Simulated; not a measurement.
Planning a run of the program on SbSI (Pna2_1). The input:

```yaml
crystal:
  lattice:
    - [9.150549, 0.0, 0.0]
    - [0.0, 10.702902, 0.0]
    - [0.0, 0.0, 4.14322]
  atoms:
    - { symbol: Sb, position: [0.604376, 0.377816, 0.281016] }
    - { symbol: Sb, position: [0.395624, 0.622184, 0.781016] }
    - { symbol: Sb, position: [0.895624, 0.877816, 0.781016] }
    - { symbol: Sb, position: [0.104376, 0.122184, 0.281016] }
    - { symbol: S, position: [0.350023, 0.459803, 0.267326] }
    - { symbol: S, position: [0.649977, 0.540197, 0.767326] }
    - { symbol: S, position: [0.149977, 0.959803, 0.767326] }
    - { symbol: S, position: [0.850023, 0.040197, 0.267326] }
    - { symbol: I, position: [0.009848, 0.68223, 0.260958] }
    - { symbol: I, position: [0.990152, 0.31777, 0.760958] }
    - { symbol: I, position: [0.490152, 0.18223, 0.760958] }
    - { symbol: I, position: [0.509848, 0.81777, 0.260958] }
kpoints:
  mp_grid: { grid: [2, 2, 4] }
hamiltonian:
  xc: lda
  pseudopotentials: { kind: paw, source: dft }
scf:
  occupations: { method: fixed }
gw:
  n_empty_bands: 428
  ecut_chi: 60
  qp_bands: [v4, c4]
  qp_kpoints: band_edges
  screening: { model: contour_deformation }
```

```sh
dft run input.yaml --threads 24 --pin off --max-ram 82944MiB --backend cuda --events-out ev --progress --plain --runs-dir out --devices 1 --max-vram 78GiB
```

**Question.** How long will it take on 1 × NVIDIA GB200 (shared by 2 runs) with 24 threads of Arm Neoverse V2, shared host, and how much memory?

It took 20 s; on shared hardware allow 10 s to 40 s. Peak host memory was 3.4 GiB. The sizes that set the cost: 10915 plane waves a state, 12 irreducible k points, 516 bands summed, 443 plane waves in the screening and 9 SCF cycles.

The screening grows as filled bands × empty bands × pairs of k points, times the square of the screening basis for the matrix.

[Paths, hosts, dates, memory and timing lines, banners, echoed tables and standing remarks are left out of the program output.]

[Logs are printed without paths, hosts, clocks, repeated set-up lines and the standing remarks that a program may print on its own settings, such as how far it seeks lower states.]

[Runs of the session that timed out or met a known fault of the program may be left out.]

[Cells called generated may have been cut or substituted from an entry of the Crystallography Open Database or the Materials Project.]

[Hosts, paths, dates, database ids (printed as entryN), source tags and the programs' standing remarks are cut or masked in the printed files.]
